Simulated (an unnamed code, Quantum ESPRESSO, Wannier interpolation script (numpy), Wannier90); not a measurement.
# AlFe3: Hall conductivities by two programs, part 2 of 2

The same cell of AlFe3 goes through two programs. Which numbers are robust?

unnamed code, and Quantum ESPRESSO with Wannier90; PBE, plane waves, spinors with spin–orbit coupling; Wannier interpolation.

So far. Step 4 (Interpolation on dense meshes): On the meshes from coarse to fine the spin Hall component z:xy at 300 K reads -151, -150 and -151 (hbar/e) S/cm. The last step changes it by under 1 %, so at the Fermi energy the sum has settled for this model. Step 5 (The state with spin–orbit coupling, Quantum ESPRESSO): The run ends ferromagnetic, in the typed pattern.

## (6) Non-self-consistent run

Level of this step: PBE plane-wave DFT on spinors with spin-orbit coupling, PseudoDojo norm-conserving fully relativistic potentials (Quantum ESPRESSO).

This interface needs every point of a uniform mesh, without symmetry, and many empty states for the outer window.

File nscf.in:

```
&control
  calculation = 'nscf', prefix = 'w', outdir = './tmp', pseudo_dir = './pseudo', verbosity = 'low'
/
&system
  ibrav = 0, nat = 4, ntyp = 2
  ecutwfc = 77
  occupations = 'smearing', smearing = 'fd', degauss = 0.003675
  nbnd = 150
  noncolin = .true., lspinorb = .true.
  starting_magnetization(2) = 0.262, angle1(2) = 0.0000, angle2(2) = 0.0000
  nosym = .true., noinv = .true.
/
&electrons
  conv_thr = 1e-09, mixing_beta = 0.4, mixing_mode = 'plain', electron_maxstep = 100, diago_full_acc = .true.
/
CELL_PARAMETERS angstrom
 0.00000000 2.88714215 2.88714215
 2.88714215 0.00000000 2.88714215
 2.88714215 2.88714215 0.00000000
ATOMIC_SPECIES
 Al 1.0 Al.upf
 Fe 1.0 Fe.upf
ATOMIC_POSITIONS crystal
 Al 0.00000000 0.00000000 0.00000000
 Fe 0.50000000 0.50000000 0.50000000
 Fe 0.25000000 0.25000000 0.25000000
 Fe 0.75000000 0.75000000 0.75000000
K_POINTS crystal
64
 0.0000000000 0.0000000000 0.0000000000 0.01562500
 0.0000000000 0.0000000000 0.2500000000 0.01562500
 0.0000000000 0.0000000000 0.5000000000 0.01562500
 ... (the rest of the uniform mesh)
```

On the command line:

```
$ OMP_NUM_THREADS=1 mpirun -n 16 pw.x -nk 8 -in nscf.in > nscf.out
```

The program printed:

```text
[excerpt: banner, timings and solver notes left out]
[banner, memory and clock lines left out]
     bravais-lattice index     =            0
     lattice parameter (alat)  =       7.7158  a.u.
     unit-cell volume          =     324.8113 (a.u.)^3
     number of atoms/cell      =            4
     number of atomic types    =            2
     number of electrons       =        51.00
     number of Kohn-Sham states=          150
     kinetic-energy cutoff     =      77.0000  Ry
     charge density cutoff     =     308.0000  Ry
[...]
48.4983  48.8072  49.2564  49.2797  49.4621  49.4824  50.5336  51.0467
    51.2972  51.3161  51.5616  51.5791  52.1945  52.3985  54.1669  54.2104
    54.6237  54.6787  54.7219  54.9374  55.8034  55.8192  55.9475  55.9634
    56.4079  56.7154  59.2576  59.2916  59.6168  59.6457  59.9246  60.0760
    60.0761  60.1022  60.4223  60.5181  60.5218  60.8261
     the Fermi energy is    15.7731 ev
     (compare with:    15.8445 eV, computed in scf)
     XML data file, pseudopotentials, collected wavefunctions
```

## (7) The interface to Wannier90

Overlaps between neighbouring points give spreads and the position operator; the spin matrices serve the spin current.

File pw2wan.in:

```
&inputpp
  outdir = './tmp', prefix = 'w', seedname = 'w'
  write_mmn = .true., write_amn = .true., write_spn = .true., spn_formatted = .true.
/
```

On the command line:

```
$ OMP_NUM_THREADS=1 mpirun -n 16 pw2wannier90.x -in pw2wan.in > pw2wannier90.out
```

The program printed:

```text
[excerpt: banner, timings and solver notes left out]
[banner, memory and clock lines left out]
     Reading nscf_save data
     ./tmp/w.save/
     IMPORTANT: XC functional enforced from input :
     Exchange-correlation= PBE
                           (   1   4   3   4   0   0   0)
     Any further DFT definition will be discarded
     Please, verify this is what you really want
     Reading collected, re-writing distributed wavefunctions
      Spin CASE ( non-collinear )
  Wannier mode is: standalone
  -----------------
  *** Reading nnkp
  -----------------
[...]
0.000000    0.000000    0.000000  1  1  1    1.000000
[... cut ...]
  *** Compute  A projections
  Number of local k points =       64
  AMN calculated
  ---------------
  *** Compute  M
  ---------------
  Number of local k points =       64
  MMN calculated
  ------------------
  *** Compute  Spin
  ------------------
  Number of local k points =       64
  SPIN calculated
  *** Orbital terms are not computed
  *** SHC terms are not computed
  ----------------
  *** Write bands
  ----------------
  *** Plot info is not printed
  *** Parity info is not printed
  ------------
  *** Stop pp
  ------------
     Internal routines:
     Internal routines:
```

## (8) Wannier90

The subspace is chosen for smoothness across the zone with the frozen states kept; with no localisation steps the functions are the projections of the trial orbitals on that subspace.

File w.win:

```
num_wann = 62
num_bands = 126
exclude_bands = 1-24
dis_win_max = 59.04
dis_froz_max = 18.84
dis_num_iter = 40
dis_conv_tol = 1e-7
dis_mix_ratio = 0.8
num_iter = 0
conv_tol = 1e-6
conv_window = 4
num_print_cycles = 50
guiding_centres = true
spinors = true
spn_formatted = true
write_u_matrices = true
begin projections
f=0.000000,0.000000,0.000000:s;p
f=0.500000,0.500000,0.500000:s;p;d
f=0.250000,0.250000,0.250000:s;p;d
f=0.750000,0.750000,0.750000:s;p;d
end projections
begin unit_cell_cart
ang
 0.00000000 2.88714215 2.88714215
 2.88714215 0.00000000 2.88714215
 2.88714215 2.88714215 0.00000000
end unit_cell_cart
begin atoms_frac
Al 0.00000000 0.00000000 0.00000000
Fe 0.50000000 0.50000000 0.50000000
Fe 0.25000000 0.25000000 0.25000000
Fe 0.75000000 0.75000000 0.75000000
end atoms_frac
mp_grid = 4 4 4
begin kpoints
 0.0000000000 0.0000000000 0.0000000000
 0.0000000000 0.0000000000 0.2500000000
 0.0000000000 0.0000000000 0.5000000000
 ... (the rest of the uniform mesh)
end kpoints
```

On the command line:

```
$ OMP_NUM_THREADS=1 mpirun -n 16 wannier90.x w > wannier90.out
```

The program printed:

```text
[excerpt: banners, tables of k-points and intermediate centres left out]
                                    SYSTEM
                                    ------
                              Lattice Vectors (Ang)
                    a_1     0.000000   2.887142   2.887142
                    a_2     2.887142   0.000000   2.887142
                    a_3     2.887142   2.887142   0.000000
                   Unit Cell Volume:      48.13207  (Ang^3)
                        Reciprocal-Space Vectors (Ang^-1)
                    b_1    -1.088132   1.088132   1.088132
[...]
 All done: wannier90 exiting
```

Hardware: 16 MPI ranks.

Wannier90's subspace iteration was stopped at its cap, which is common practice; the check of the interpolation is the first test of the model.

This step gave:

```yaml
gauge_invariant_spread: 38.83 Å²
diagonal_spread: 7.49e-4 Å²
off_diagonal_spread: 31.46 Å²
total_spread: 70.29 Å²
```

Interpolated by postw90 (geninterp) along a path through the zone, the model misses the run's bands near the Fermi energy by 12 meV r.m.s. (104 meV at most).

## (9) Interpolation on dense meshes

The same sums are made on Wannier90's model.

A script takes Wannier90's subspace and gauge as they are, with no iterations of its own, and reads the exact spin matrices. Pairs of states closer than 0.02 eV are damped in the spin and orbital sums (the key broadening serves the optics alone). Meshes are rounded to multiples of the Wannier mesh, and the results are averaged over the point group, which imposes its zeros and equalities. Vectors are given as (σ_yz, σ_zx, σ_xy). The axis is that of the majority spin, which the programs print as a positive magnetization (up less down electrons); the magnetic moment of electrons points against their spin, so papers that count along it give the other sign.

File berry.in:

```
seed = w
model = wannier90
reduce_mesh = true
fermi_energy = 15.84452
temperature = 300
threads = 16
electrons = 27
moments = 0.000 0.000 -0.098  0.000 0.000 2.469  -0.000 -0.000 2.144  -0.000 -0.000 2.144
meshes = 28 28 28  64 64 64  96 96 96
outer_window = 6.01 59.04
frozen_window = 6.01 18.84
broadening = 0.2
plane = -0.0 -0.5 -0.5  0 1 0  0 0 1
plane_points = 61
node_window = 0.2
node_mesh = 10
```

On the command line:

```
$ python berry.py berry.in
```

The program printed:

```text
Wannier interpolation of Berry-phase quantities

 bands 126, functions 62, k-points 64 (4 4 4), neighbours 8
 states in the outer window: 113 to 124; frozen: 32 to 38
 subspace: Omega_I = 38.8323 A^2 [...]; least singular value of the projections 2.65e-01; [...]; share on the trial orbitals 0.9781
 total spread 70.2893 A^2
   n      centre (A)                     spread (A^2)
   1    0.0000    0.0000    0.0000     1.2994
   2    0.0000    0.0000    0.0000     1.2870
   3    0.0000    0.0000    0.0000     1.3179
   4    0.0000    0.0000    0.0000     1.2900
   5    0.0000    0.0000    0.0000     1.3179
   6    0.0000    0.0000    0.0000     1.2900
[...]
sums are averaged over 16 operations of the point group (8 with time reversal)
 Fermi level of the model for 27 electrons at 300 K: 15.8156 eV (-29 meV from the typed one)
 model ready after 14 s

 anomalous Hall conductivity at the Fermi level (S/cm)
   mesh            T = 0: yz          zx          xy    |  T: yz          zx          xy       seconds   points summed
   28   28   28          0.0         0.0      -733.5  |         0.0         0.0      -619.9      16.3     21952
   64   64   64          0.0         0.0      -726.4  |         0.0         0.0      -572.3      16.6     22336
   96   96   96          0.0         0.0      -604.1  |         0.0         0.0      -651.3      47.8     68032
 mesh 28 28 28: spin Hall z:xy x:yz y:zx    -175.2      54.2     115.7; orbital    1884.8    1911.1    1895.2; Nernst   0.000   0.000  -3.619
 mesh 64 64 64: spin Hall z:xy x:yz y:zx    -179.0      42.9     112.9; orbital    1878.9    1904.8    1887.8; Nernst   0.000   0.000  -3.586
 mesh 96 96 96: spin Hall z:xy x:yz y:zx    -178.7      51.7     116.4; orbital    1879.0    1905.6    1889.0; Nernst   0.000   0.000  -3.516
 largest part removed by the averaging on the shifted mesh 28 28 28 (noise of model and mesh): ahc 31, shc 21, ohc 4

 at the Fermi level, T = 300 K: states below 27.000, density of states 4.125 /eV a cell
 anomalous Nernst conductivity yz zx xy (A/(m K)):     0.000     0.000    -3.516
 plasma energies xx yy zz (eV):    4.575    4.575    4.572
 spin moment of the model (muB):    0.000    0.000    6.405
 orbital moment about the atoms (muB):   0.0000   0.0000   0.2368
 spin Hall conductivity ((hbar/e) S/cm); rows current, columns field
   x         0.0        0.0        0.0
             0.0        0.0       51.7
             0.0     -116.4        0.0
   y         0.0        0.0      -51.7
             0.0        0.0        0.0
           116.4        0.0        0.0
   z         0.0     -178.7        0.0
           178.7        0.0        0.0
             0.0        0.0        0.0
 orbital (atom-centred) Hall conductivity ((hbar/e) S/cm); rows current, columns field
   x         0.0        0.0        0.0
             0.0        0.0     1905.6
             0.0    -1889.0        0.0
   y         0.0        0.0    -1905.6
             0.0        0.0        0.0
          1889.0        0.0        0.0
   z         0.0     1879.0        0.0
         -1879.0        0.0        0.0
             0.0        0.0        0.0
[...]
curvature map on 61 x 61 points: largest |Omega| x y z (A^2)      469.7      612.6      792.5

 touching points of neighbouring bands within 0.2 eV: 40 found (18 s; the search isn't exhaustive)
    k (fractional)              lower band  E-EF (eV)  Chern number
  -0.0096   0.3297   0.3202       26       0.104 line or unresolved
   0.3297  -0.0096   0.3202       26       0.104 line or unresolved
   0.3116  -0.2899   0.0217       26      -0.187 line or unresolved
  -0.2899   0.3116   0.0217       26      -0.187 line or unresolved
  -0.3824   0.0224  -0.3599       26       0.023 line or unresolved
   0.0224  -0.3824  -0.3599       26       0.023 line or unresolved
   0.2803  -0.3226   0.0000       27      -0.183 line or unresolved
  -0.3226   0.2803   0.0000       27      -0.183 line or unresolved
   0.2663   0.2663  -0.4056       26      -0.186 line or unresolved
   0.4306  -0.1608   0.0000       27      -0.146 line or unresolved
  -0.1608   0.4306   0.0000       27      -0.146 line or unresolved
   0.3174  -0.4820  -0.1645       28      -0.181 line or unresolved
  -0.4820   0.3174  -0.1645       28      -0.181 line or unresolved
   0.1968   0.4410   0.0000       27      -0.049 line or unresolved
   0.4410   0.1968   0.0000       27      -0.049 line or unresolved
   0.4229   0.4049   0.0000       28       0.047 line or unresolved
   0.3909   0.0272   0.4182       26       0.013 line or unresolved
   0.0272   0.3909   0.4182       26       0.013 line or unresolved
   0.4328   0.4328   0.2871       26      -0.071 line or unresolved
  -0.3045  -0.4895   0.2060       28      -0.189 line or unresolved
  -0.4895  -0.3045   0.2060       28      -0.189 line or unresolved
  -0.4842   0.2550  -0.2292       29      -0.125 line or unresolved
   0.2550  -0.4842  -0.2292       29      -0.125 line or unresolved
  -0.2605   0.4815   0.2210       29      -0.120 line or unresolved
   0.4815  -0.2605   0.2210       29      -0.120 line or unresolved
   0.4602  -0.4691  -0.0707       29      -0.024 line or unresolved
  -0.4691   0.4602  -0.0707       29      -0.024 line or unresolved
  -0.1608  -0.1608   0.4085       27      -0.146 line or unresolved
   0.3226   0.3226  -0.3971       27      -0.183 line or unresolved
   0.0325  -0.4503   0.1038       28      -0.064 line or unresolved
  -0.4503   0.0325   0.1038       28      -0.064 line or unresolved
  -0.1968  -0.1968   0.2442       27      -0.049 line or unresolved
   0.4581  -0.3535   0.1045       29      -0.081 line or unresolved
  -0.3535   0.4581   0.1045       29      -0.081 line or unresolved
  -0.2663   0.3281   0.0000       26      -0.186 line or unresolved
   0.3282  -0.2663   0.0000       26      -0.186 line or unresolved
   0.4125   0.4125   0.0000       27       0.050 line or unresolved
  -0.3905   0.2952   0.3143       27      -0.170 line or unresolved
   0.2952  -0.3905   0.3143       27      -0.170 line or unresolved
  -0.3226  -0.3226   0.3971       27      -0.183 line or unresolved

 done after 125 s
```

The job ended after 2.1 min (16 threads; peak memory 0.99 GiB; 22 min of CPU time).

Counting electrons on the dense mesh moves the Fermi energy by -29 meV from the typed one; the mesh and smearing of the self-consistent run and the miss of the model all enter. All sums of the script use the moved value.

The model follows the run's bands within 1.5 eV of the Fermi energy to 12 meV r.m.s. and 104 meV at worst, inside the 50 and 400 meV that were set as limits.

On the meshes from coarse to fine the Hall conductivity along the spin axis at 300 K reads -620, -572 and -651 S/cm. The last step changes it by about 12 %, so the sum is not converged.

On the meshes from coarse to fine the spin Hall component z:xy at 300 K reads -175, -179 and -179 (hbar/e) S/cm. The last step changes it by under 1 %, so at the Fermi energy the sum has settled for this model.

## (10) The two chains compared

Potentials: norm-conserving in the unnamed code, norm-conserving in Quantum ESPRESSO (the same PseudoDojo files). Cutoffs 860 and 1047.6 eV, self-consistent meshes 5×5×5 and 6×6×6, smearing 0.05 and 0.05 eV.

| quantity | unnamed code | Quantum ESPRESSO |
| --- | --- | --- |
| Hall conductivity along the spin axis (S/cm) | -494 | -651 |
| Nernst conductivity along the spin axis (A/(m K)) | -4.1 | -3.52 |
| spin Hall conductivity ((hbar/e) S/cm) | -151 | -179 |
| miss along the path near the Fermi energy, r.m.s. (eV) | 0.01130 | 0.012 |

The runs together. The anomalous Hall conductivity by shift of the Fermi energy, zero at the neutral filling:

| shift of the Fermi energy (eV) | unnamed code (S/cm) | Quantum ESPRESSO (S/cm) |
| --- | --- | --- |
| -1.50 | -322 | -416 |
| -1.40 | -334 | -274 |
| -1.35 | 69.7 | 225 |
| -1.25 | 225 | -84.5 |
| -1.20 | -72.6 | -267 |
| -1.10 | -456 | -430 |
| -1.00 | -50.8 | -18.8 |
| -0.95 | -73.1 | -92.4 |
| -0.85 | -240 | -376 |
| -0.75 | -768 | -769 |
| -0.70 | -784 | -888 |
| -0.60 | -1169 | -1378 |
| -0.55 | -1426 | -1339 |
| -0.45 | -1122 | -891 |
| -0.35 | -832 | -810 |
| -0.30 | -663 | -662 |
| -0.20 | -390 | -395 |
| -0.10 | -956 | -936 |
| -0.05 | -822 | -870 |
| 0.00 | -494 | -651 |
| 0.05 | -268 | -378 |
| 0.10 | -176 | -187 |
| 0.20 | -92.2 | -61.6 |
| 0.30 | -99.9 | -50.1 |
| 0.35 | -144 | -62.7 |
| 0.45 | -163 | -119 |
| 0.55 | -201 | -189 |
| 0.60 | -180 | -205 |
| 0.70 | -143 | -156 |
| 0.75 | -146 | -143 |
| 0.85 | -73.1 | -85.8 |
| 0.95 | -97.1 | -88.2 |
| 1.00 | -95.6 | -95 |
| 1.10 | -142 | -105 |
| 1.20 | -242 | -204 |
| 1.25 | -345 | -301 |
| 1.35 | -501 | -300 |
| 1.40 | -364 | -238 |
| 1.50 | -324 | -424 |

## (11) Outcome

```yaml
hall_conductivity_along_the_spin_axis_dft: -494 S/cm
hall_conductivity_along_the_spin_axis_quantum_espresso: -651 S/cm
spin_hall_conductivity_dft: -151 (hbar/e) S/cm
spin_hall_conductivity_quantum_espresso: -179 (hbar/e) S/cm
```

In words: The Hall conductivities, -494 and -651, differ by 24 % of the larger, more than the last mesh step of either sum. The cause can lie in the models or in the self-consistent states themselves; these runs don't tell which. The spin Hall conductivities, -151 and -179, differ by 16 % of the larger, more than the last mesh step of either sum. The cause can lie in the models or in the self-consistent states themselves; these runs don't tell which. A shift of the Fermi energy by ±0.1 eV moves the largest component of the unnamed-code model between -956 and -176 S/cm, so doping, disorder or another functional can change it much. Leaving out the off-diagonal position elements (the tight-binding limit) moves the Hall vector by 0.42 %. The Nernst value follows the slope of the Hall curve: the Mott formula on that slope gives -4.1 A/(m K) against -4.1 from the full integral. In doubt for Quantum ESPRESSO: the Hall value (not converged in the mesh). Over the scan the two curves (xy) lie furthest apart at a shift of -0.50 eV (-1395 against -1032), which is 25 % of the larger curve's peak. Both models are summed by one script on like meshes, so this tests the states and the Wannier functions, not the sum. The spin operators differ too: projected for the unnamed code, exact for Quantum ESPRESSO. postw90, at 0 K, on coarse meshes and at the typed Fermi energy (+29 meV from the one used above), gives a Hall vector of (-2, -2, -251) S/cm on 24×24×24 and a spin Hall component z:xy of -114 on 28×28×28; sums at 0 K on such meshes scatter widely, and this one lies far from the dense value. The self-consistent runs give net moments of 6.26 and 6.42 μB a cell. In the results only the spin Hall component with the spin along the moments is given; where spin–orbit splittings are small, it also hangs on the damping of close pairs (0.02 eV here). Only the intrinsic part is computed; wherever there are carriers, scattering adds side-jump and skew parts of either sign. The typed magnetic state was kept; it was not shown to be the lowest, and a real sample may order otherwise. The cell comes from a database of computed structures and need not be a phase that has been made.

[Logs and program files are shortened in this print: banners, set-up blocks, solver, clock and traceback lines can be left out without a mark of their own.]

[Logs are printed without paths, hosts, clocks, repeated set-up lines and the standing remarks that a program may print on its own settings, such as how far it seeks lower states.]

[Hosts, paths, dates, database ids (printed as entryN), source tags and the programs' standing remarks are cut or masked in the printed files.]

[Where a cell is said to come from a database of computed structures, the database is the Materials Project.]

[Lattice constants of own cells that a recipe calls measured were typed without a cited source.]

[This study's Quantum ESPRESSO runs used version 7.5.]
